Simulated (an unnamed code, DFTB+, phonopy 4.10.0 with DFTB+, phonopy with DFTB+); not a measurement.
# SrAl2 (Fd-3m): cheap methods against DFT phonons

Aim: how near do cheap force models come to DFT for the phonons of SrAl2 (Fd-3m)?

Main program and level: unnamed code; DFT PBEsol, scalar-relativistic, plane waves, PAW (first level).

Report form: the programs' logs are mostly left out.

### Step 1. Starting point

The structure is cubic, space group Fd-3m (No. 227). Conventional cell: a = 8.257 Å, b = 8.257 Å, c = 8.257 Å, α = 90.00°, β = 90.00°, γ = 90.00°. Sr has 12 Al at 3.42 Å and 4 Sr at 3.58 Å nearest. Nearest to Al lie 6 Al at 2.92 Å and 6 Sr at 3.42 Å. Farther neighbours are not listed.

### Step 2. A first look

A cheap run with smearing and empty bands tells whether the crystal has a gap, which sets the smearing width and the k meshes later on.

input.yaml

```yaml
crystal:
  lattice:
    - [-4.12874697, 0.0, 4.12874697]
    - [0.0, 4.12874697, 4.12874697]
    - [-4.12874697, 4.12874697, 0.0]
  atoms:
    - { symbol: Sr, position: [0.5, 0.5, 0.5] }
    - { symbol: Sr, position: [0.25, 0.25, 0.25] }
    - { symbol: Al, position: [0.875, 0.375, 0.875] }
    - { symbol: Al, position: [0.875, 0.875, 0.875] }
    - { symbol: Al, position: [0.875, 0.875, 0.375] }
    - { symbol: Al, position: [0.375, 0.875, 0.875] }
kpoints:
  mp_grid: { grid: [4, 4, 4] }
hamiltonian:
  xc: pbesol
scf:
  occupations: { method: gaussian, width: 0.1 }
output:
  forces: true
  stress: true
  eigenvalues: true
```

On the command line:

```console
> dft run input.yaml --threads 2 --pin off --max-ram 5120MiB --backend cpu --events-out ev --progress --plain --runs-dir out
```

It took 0.38 s on 2 threads of AMD EPYC 9R45, shared host; peak memory 0.41 GiB.

Worked out from the results:

```yaml
pressure: -1.289 GPa
volume_per_atom: 23.46 Å³
gap_on_the_k_mesh: 0 eV
```

No gap opens on this mesh, so smearing is kept; the start stands at -1.3 GPa.

### Step 3. Relaxing the cell and atoms

Harmonic phonons need atoms free of forces, and the cell at zero pressure is wanted, so the reference level first brings cell and atoms to rest.

input.yaml, as its differences from that of step 2:

```diff
@@ -13,3 +13,3 @@
 kpoints:
-  mp_grid: { grid: [4, 4, 4] }
+  mp_grid: { grid: [8, 8, 8] }
 hamiltonian:
@@ -22 +22,6 @@
   eigenvalues: true
+relax:
+  adjacent_minimum: "off"
+  f_tol: 0.005
+  max_steps: 80
+  cell: { stress_tol: 0.05 }
```

Wall time 3.2 s (2 threads); peak memory 0.49 GiB; 6.2 s of CPU time.

Step by step:

```
step  energy less that of the first step (eV)  largest force component (eV/Å)  pressure (GPa)  volume (Å³)
   1                                   0.0000                          0.0000           -1.09       140.76
   2                                  -0.0110                          0.0000            0.16       137.29
   3                                  -0.0111                          0.0000           -0.01       137.71
  4*                                  -0.0106                          0.0000           -0.01       137.71
```

Relaxation steps marked * repeat the geometry before them on a plane-wave basis chosen anew for their cell, so energy and pressure can jump there.

Forces are held to the 48 operations that the run works with; a distortion that breaks them can't arise in this run.

```
conventional cell, symmetrised  before  after  change
                         a (Å)   8.257  8.197  -0.7 %
                         b (Å)   8.257  8.197  -0.7 %
                         c (Å)   8.257  8.197  -0.7 %
              volume (Å³/atom)   23.46  22.95  -2.2 %
```

Final coordinates:

```xyz
6
Lattice="-4.0987 0.0000 4.0987 0.0000 4.0987 4.0987 -4.0987 4.0987 0.0000" Properties=species:S:1:pos:R:3 pbc="T T T"
Sr   -4.0987    4.0987    4.0987
Sr   -2.0494    2.0494    2.0494
Al   -7.1728    5.1234    5.1234
Al   -7.1728    7.1728    7.1728
Al   -5.1234    5.1234    7.1728
Al   -5.1234    7.1728    5.1234
```

Worked out from the results:

- pressure: -0.01094 GPa
- volume per atom: 22.95 Å³

### Step 4. Tight relaxation

Linear response wants forces and stress near zero, so the relaxation is tightened. Mesh or smearing change with it, which can move the cell a little.

input.yaml, as its differences from that of step 3:

```diff
@@ -2,5 +2,5 @@
   lattice:
-    - [-4.12874697, 0.0, 4.12874697]
-    - [0.0, 4.12874697, 4.12874697]
-    - [-4.12874697, 4.12874697, 0.0]
+    - [-4.0987146506, 0.0, 4.0987146506]
+    - [0.0, 4.0987146506, 4.0987146506]
+    - [-4.0987146506, 4.0987146506, 0.0]
   atoms:
@@ -17,3 +17,3 @@
 scf:
-  occupations: { method: gaussian, width: 0.1 }
+  occupations: { method: methfessel_paxton, width: 0.15 }
 output:
@@ -24,4 +24,4 @@
   adjacent_minimum: "off"
-  f_tol: 0.005
-  max_steps: 80
-  cell: { stress_tol: 0.05 }
+  f_tol: 0.001
+  max_steps: 60
+  cell: { stress_tol: 0.01 }
```

Wall time 2.5 s (2 threads); peak memory 0.5 GiB; 4.8 s of CPU time.

Little changed from the start: no atom moved by 0.005 Å and no cell edge by 0.1 %.

Numbers from this step:

```
pressure        : 0.002268 GPa
volume per atom : 22.94 Å³
```

The pressure is down to 0.002 GPa, small enough for phonons.

### Step 5. Reference phonons by linear response

Linear response needs no supercell and no finite shift, so it serves as the reference.

input.yaml

```yaml
crystal:
  lattice:
    - [-4.098276754, 0.0, 4.098276754]
    - [0.0, 4.098276754, 4.098276754]
    - [-4.098276754, 4.098276754, 0.0]
  atoms:
    - { symbol: Sr, position: [0.5, 0.5, 0.5] }
    - { symbol: Sr, position: [0.25, 0.25, 0.25] }
    - { symbol: Al, position: [0.875, 0.375, 0.875] }
    - { symbol: Al, position: [0.875, 0.875, 0.875] }
    - { symbol: Al, position: [0.875, 0.875, 0.375] }
    - { symbol: Al, position: [0.375, 0.875, 0.875] }
kpoints:
  mp_grid: { grid: [8, 8, 8] }
hamiltonian:
  xc: pbesol
scf:
  occupations: { method: methfessel_paxton, width: 0.15 }
output:
  eigenvalues: true
phonons:
  method: dfpt
  qmesh: [2, 2, 2]
  temperatures: { t_max: 1000, t_step: 50 }
  qpath:
    path:
      - [[0.0, 0.0, 0.0], [0.0, 0.5, 0.5], [0.0, 0.625, 0.375]]
      - [[-0.375, 0.375, 0.0], [0.0, 0.0, 0.0], [0.0, 0.5, 0.0], [-0.25, 0.5, 0.25], [0.0, 0.5, 0.5]]
    npoints: 12
```

Run time: 78 s. Hardware: 2 threads; peak memory 2 GiB.

Numbers from this step:

* sum-rule residual before enforcement: 1.67e-5 eV/Å²
* lowest frequency on the path: 0 cm⁻¹
* share of modes beyond 3i cm⁻¹ on the dense interpolated mesh: 0
* mean frequency: 172 cm⁻¹
* Debye temperature (second moment): 335 K
* logarithmic mean frequency: 161.9 cm⁻¹
* highest optical zone-centre mode (no LO-TO term): 303 cm⁻¹
* lowest optical zone-centre mode: 131.7 cm⁻¹
* lowest mode on the q mesh (acoustic ones at the zone centre apart): 96.67 cm⁻¹
* zero-point energy per atom: 31.98 meV
* heat capacity at 300 K: 23.46 J/(mol atoms K)
* vibrational entropy at 300 K: 32.01 J/(mol atoms K)

Frequencies (cm⁻¹) at each irreducible wavevector; negative means imaginary. Frequencies by wavevector:

```
q (fractions)  star  mode 1  mode 2  mode 3  mode 4  mode 16  mode 17  mode 18
        0 0 0     1       0       0       0   131.7    228.3    228.3      303
     0 0 -0.5     4   96.67   96.67     105     105    222.8    222.8    277.6
  0 -0.5 -0.5     3   99.22   99.22     113     113    217.8    247.4    247.4
```

No LO-TO term; unit eigenvectors of the mass-weighted matrix. Modes at Γ, with each element's share of the kinetic energy:

```
mode  frequency (cm⁻¹)  Sr %  Al %
   1               0.0    62    38
   2               0.0    62    38
   3               0.0    62    38
   4             131.7   100     0
   5             131.7   100     0
   6             131.7   100     0
   7             157.3    30    70
   8             157.3    30    70
   9             157.3    30    70
  10             196.7     0   100
  11             196.7     0   100
  12             196.7     0   100
  13             198.3     0   100
  14             198.3     0   100
  15             228.3     8    92
  16             228.3     8    92
  17             228.3     8    92
  18             303.0     0   100
```

Displacements in mode 4 (131.7 cm⁻¹), the largest set to 1:
```
Sr1 -0.01 -1.00 -0.05
Sr2  0.01  1.00  0.05
Al3  0.00  0.00  0.00
Al4  0.00  0.00  0.00
Al5  0.00  0.00  0.00
Al6  0.00  0.00  0.00
```

Displacements in mode 9 (157.3 cm⁻¹), the largest set to 1:
```
Sr1 -0.01  0.25 -0.49
Sr2 -0.01  0.25 -0.49
Al3  0.20 -0.03  0.61
Al4 -0.17 -0.04  0.60
Al5  0.59 -0.80  1.00
Al6 -0.56 -0.78  0.99
```

The lowest mode on the 2×2×2 mesh, acoustic ones at Γ apart, lies at 97 cm⁻¹.

### Step 6. Displaced cells, DFTB+ GFN1-xTB

Moving one atom of a 2×2×2 supercell by 0.01 Å and reading all forces gives a row of force constants; symmetry keeps the number of cells small. Extended tight binding keeps a minimal basis and fitted matrix elements, to save cost against DFT; its parameters were fitted to molecules.

This step: GFN1-xTB tight binding, periodic (DFTB+ 25.1).

forces.py

```python
import os
import numpy as np
from ase.io import read, write
from ase.units import Rydberg
from ase.calculators.dftb import Dftb
from glob import glob

def calculator(label):
    return Dftb(label=label, directory=label, kpts={'size': (4, 4, 4), 'gamma': True}, Hamiltonian_='xTB', Hamiltonian_Method='GFN1-xTB', Hamiltonian_SCCTolerance=1e-8, Hamiltonian_MaxSCCIterations=200, Hamiltonian_Filling='Fermi { Temperature [K] = 1160 }', Hamiltonian_Mixer='Broyden { MixingParameter = 0.1 }')

forces = []
for name in sorted(glob('POSCAR-*')):
    atoms = read(name, format='vasp')
    atoms.calc = calculator(name.replace('POSCAR', 'disp'))
    forces.append(atoms.get_forces())
    print(name, 'energy', round(atoms.get_potential_energy(), 6), 'eV  largest force', round(float(abs(forces[-1]).max()), 5), 'eV/A', flush=True)
np.save('forces.npy', np.array(forces))
```

POSCAR

```
Sr Al
 1.0000000000000000
    -4.0982767539632237    0.0000000000000000    4.0982767539632237
    -0.0000000000000000    4.0982767539632237    4.0982767539632237
    -4.0982767539632237    4.0982767539632237    0.0000000000000000
 Sr  Al 
   2   4
Direct
  0.5000000000000000  0.5000000000000000  0.5000000000000000
  0.2500000000000000  0.2500000000000000  0.2500000000000000
  0.8749999999999997  0.3750000000000000  0.8750000000000001
  0.8749999999999999  0.8749999999999999  0.8749999999999999
  0.8749999999999999  0.8749999999999999  0.3750000000000000
  0.3750000000000000  0.8749999999999997  0.8750000000000001
```

displace.py

```python
import phonopy
from phonopy.interface.calculator import read_crystal_structure, write_supercells_with_displacements
cell, info = read_crystal_structure('POSCAR', interface_mode='vasp')
ph = phonopy.Phonopy(cell, supercell_matrix=[2, 2, 2], primitive_matrix='P')
ph.generate_displacements(distance=0.01)
write_supercells_with_displacements('vasp', ph.supercell, ph.supercells_with_displacements)
ph.save('phonopy_disp.yaml')
print(len(ph.supercells_with_displacements), 'displaced supercells of', len(ph.supercell), 'atoms')
```

On the command line:

```console
> python displace.py
> OMP_NUM_THREADS=2 python forces.py
```

The largest force components lie between 0.015 and 0.027 eV/Å.

### Step 7. Force constants by phonopy, DFTB+ GFN1-xTB

Forces over shifts give the constants, symmetry fills in the rest, and the drift of the forces is removed so that the acoustic modes vanish at Γ. Only wavevectors that fit the supercell are exact.

phonons.py

```python
import numpy as np
import phonopy

ph = phonopy.load('phonopy_disp.yaml', produce_fc=False, is_nac=False)
f = np.load('forces.npy')
ph.forces = f - f.mean(axis=1, keepdims=True)
ph.produce_force_constants()
ph.symmetrize_force_constants()
ph.run_mesh([2, 2, 2], is_gamma_center=True)
m = ph.get_mesh_dict()
for q, w, x in zip(m['qpoints'], m['weights'], m['frequencies']):
    print('q', np.round(q, 4), 'weight', w, 'THz', np.round(x, 3))
ph.run_mesh([15, 15, 15], is_gamma_center=True)
ph.run_thermal_properties(temperatures=[100, 300], cutoff_frequency=0.05)
for t, F, S, C in zip(*ph.thermal_properties.thermal_properties):
    print(f'T {t:.0f} K  F {F:.3f} kJ/mol  S {S:.3f} J/K/mol  Cv {C:.3f} J/K/mol')
```

On the command line:

```console
> python phonons.py
```

Numbers from this step:

* share of modes beyond 3i cm⁻¹ on the dense interpolated mesh: 0.1651
* lowest frequency on the path: -327.6 cm⁻¹
* highest optical zone-centre mode (no LO-TO term): 266.3 cm⁻¹
* lowest optical zone-centre mode: 71.78 cm⁻¹
* lowest mode on the q mesh (acoustic ones at the zone centre apart): -327.6 cm⁻¹

No LO-TO term; unit eigenvectors of the mass-weighted matrix. Modes at Γ, with each element's share of the kinetic energy:

```
mode  frequency (cm⁻¹)  symmetry  Sr %  Al %
   1               0.0       T1u    62    38
   2               0.0       T1u    62    38
   3               0.0       T1u    62    38
   4              71.8       T2u     0   100
   5              71.8       T2u     0   100
   6              71.8       T2u     0   100
   7              83.4       T1u    32    68
   8              83.4       T1u    32    68
   9              83.4       T1u    32    68
  10             126.1        Eu     0   100
  11             126.1        Eu     0   100
  12             135.0       T2g   100     0
  13             135.0       T2g   100     0
  14             135.0       T2g   100     0
  15             175.6       T1u     6    94
  16             175.6       T1u     6    94
  17             175.6       T1u     6    94
  18             266.3       A2u     0   100
```

Displacements in mode 6 (71.8 cm⁻¹), the largest set to 1:
```
Sr1  0.00  0.00  0.00
Sr2  0.00  0.00  0.00
Al3 -0.40  0.61 -0.21
Al4  0.40 -0.60  1.00
Al5  0.39 -0.61 -1.00
Al6 -0.39  0.60  0.21
```

Displacements in mode 9 (83.4 cm⁻¹), the largest set to 1:
```
Sr1 -0.53  0.03  0.18
Sr2 -0.53  0.03  0.18
Al3  0.72  0.18  0.03
Al4  1.00 -0.52 -0.67
Al5  0.76 -0.27  0.07
Al6  0.96  0.42 -0.63
```

Frequencies (cm⁻¹) at each irreducible wavevector; negative means imaginary. Frequencies by wavevector:

```
q (fractions)  star  mode 1  mode 2  mode 3  mode 4  mode 16  mode 17  mode 18
        0 0 0     1       0       0       0   71.78    175.6    175.6    266.3
     -0.5 0 0     4  -327.6  -327.6   60.86   60.86    169.7      178    236.4
  -0.5 -0.5 0     3   54.66   54.66   78.29   78.29    223.1    252.7    252.7
```

Phonopy, no LO-TO term. Phonon branches along the path, in cm⁻¹:

```
    point  branch 1  branch 2  branch 3  branch 4  branch 15  branch 16  branch 17  branch 18
        Γ         0         0         0        72        176        176        176        266
  halfway       -92       -76       -76       -44        172        181        181        252
        X        55        55        78        78        223        223        253        253
  halfway       -20        23        54        55        218        224        232        247
        U      -144      -120       -74        52        176        206        226        232
jump to K      -144      -120       -74        52        176        206        226        232
  halfway      -196      -171      -164      -154        165        184        188        250
        Γ         0         0         0        72        176        176        176        266
  halfway      -219      -219        44        44        167        167        176        255
        L      -328      -328        61        61        170        170        178        236
  halfway      -252      -247        55        56        177        187        198        232
        W       -76       -76       -21       -21        195        195        218        218
  halfway        22        22        54        54        219        219        229        229
        X        55        55        78        78        223        223        253        253
```

The phonon density of states has structure finer than the step of the table below, so its rows give means over 25 cm⁻¹, whole bins alone (the curve runs from -335 to 284 cm⁻¹). Peaks (cm⁻¹: height): Al -109.0: 0.0156, 105.1: 0.0685, 124.6: 0.0641, 183.0: 0.0620, 233.6: 0.0447; Sr 54.5: 0.139, 93.4: 0.0497, 132.4: 0.0701.

Phonopy on the run's constants, 13x13x13 mesh, Gaussian sigma 4.4 cm-1. Phonon density of states against wavenumber; means over each step; values in 1/cm⁻¹/cell:

```
wavenumber (cm⁻¹)       Al       Sr
             -300  0.00414   1.4e-7
             -275  0.00612   9.4e-6
             -250  0.00829   1.2e-5
             -225  0.00931   2.3e-5
             -200   0.0112   3.3e-5
             -175   0.0113   5.6e-5
             -150   0.0109   7.6e-5
             -125   0.0123   1.7e-4
             -100   0.0121   2.2e-4
              -75   0.0123   4.4e-4
              -50  0.00901   6.1e-4
              -25  0.00754   7.3e-4
                0   8.5e-4   1.5e-4
               25  0.00468   9.7e-4
               50   0.0141   0.0672
               75   0.0263   0.0296
              100   0.0585   0.0370
              125   0.0610   0.0518
              150   0.0432   0.0381
              175   0.0561  0.00955
              200   0.0440  0.00256
              225   0.0336   6.4e-4
              250   0.0208   1.4e-4
```

The thermal lines of the log leave the imaginary modes out and are not taken as results.

The highest mode goes from 303 cm⁻¹ in the first level to 266 cm⁻¹ in the same cell, which was relaxed with PBEsol and not with GFN1-xTB. An imaginary mode of 328i cm⁻¹ appears.

### Step 8. Side by side: unnamed-code PBEsol and DFTB+ GFN1-xTB

Modes are matched by rank at each shared wavevector, so modes of unlike symmetry can be paired where their order differs.

Numbers from this step:

```
root-mean-square difference             : 101.3 cm⁻¹
largest difference                      : 424.2 cm⁻¹
root-mean-square difference on the path : 97.5 cm⁻¹
largest difference on the path          : 424.3 cm⁻¹
```

The 12 of 51 modes that differ most. Frequencies side by side:

```
q (reciprocal lattice)  mode  unnamed PBEsol (cm⁻¹)  DFTB+ GFN1-xTB (cm⁻¹)
                 0 0 0     7                 157.3                   83.4
                 0 0 0     8                 157.3                   83.4
                 0 0 0     9                 157.3                   83.4
                 0 0 0    10                 196.7                  126.1
                 0 0 0    11                 196.7                  126.1
              0 0 -0.5     1                 96.67                 -327.6
              0 0 -0.5     2                 96.67                 -327.6
              0 0 -0.5     7                   151                  73.63
              0 0 -0.5     8                   151                  75.27
              0 0 -0.5     9                 196.4                  98.02
              0 0 -0.5    10                 199.5                  98.02
              0 0 -0.5    11                 204.7                  136.4
```

Lines: unnamed-code PBEsol. The phonon branches at the labelled points (cm⁻¹):

```
  point  branch 1  branch 2  branch 3  branch 4  branch 15  branch 16  branch 17  branch 18
      Γ         0         0         0       132        228        228        228        303
halfway        67        67        98       116        226        226        228        286
      X        99        99       113       113        218        218        248        248
halfway        99       100       109       112        216        218        245        250
      U        99       100       108       109        214        218        240        257
      K        99       100       108       109        214        218        240        257
halfway        68        71       105       115        224        224        229        286
      Γ         0         0         0       132        228        228        228        303
halfway        58        58        92       122        226        226        227        291
      L        97        97       105       105        214        223        223        278
halfway        97        98       105       109        217        220        230        269
      W        99        99       108       108        214        214        248        248
halfway        99        99       109       109        216        216        248        248
      X        99        99       113       113        218        218        248        248
```

The same for DFTB+ GFN1-xTB:

```
point  branch 1  branch 2  branch 3  branch 4  branch 15  branch 16  branch 17  branch 18
    Γ         0         0         0        72        176        176        176        266
    X        55        55        78        78        223        223        253        253
    U      -144      -120       -74        52        176        206        226        232
    K      -144      -120       -74        52        176        206        226        232
    Γ         0         0         0        72        176        176        176        266
    L      -328      -328        61        61        170        170        178        236
    W       -76       -76       -21       -21        195        195        218        218
    X        55        55        78        78        223        223        253        253
```

Differences on the mesh leave out the acoustic modes at Γ and count each listed wavevector once.

The largest difference on the solved modes is 424.2 cm⁻¹, 140 % of the first level's highest frequency, between 97 and 328i cm⁻¹ as paired by rank.

(Continued in part 2 of 2.)

[Host names and launcher messages were left out of these logs when they were recorded.]

[Logs are printed without paths, hosts, clocks, repeated set-up lines and the standing remarks that a program may print on its own settings, such as how far it seeks lower states.]

[Hosts, paths, dates, database ids (printed as entryN), source tags and the programs' standing remarks are cut or masked in the printed files.]
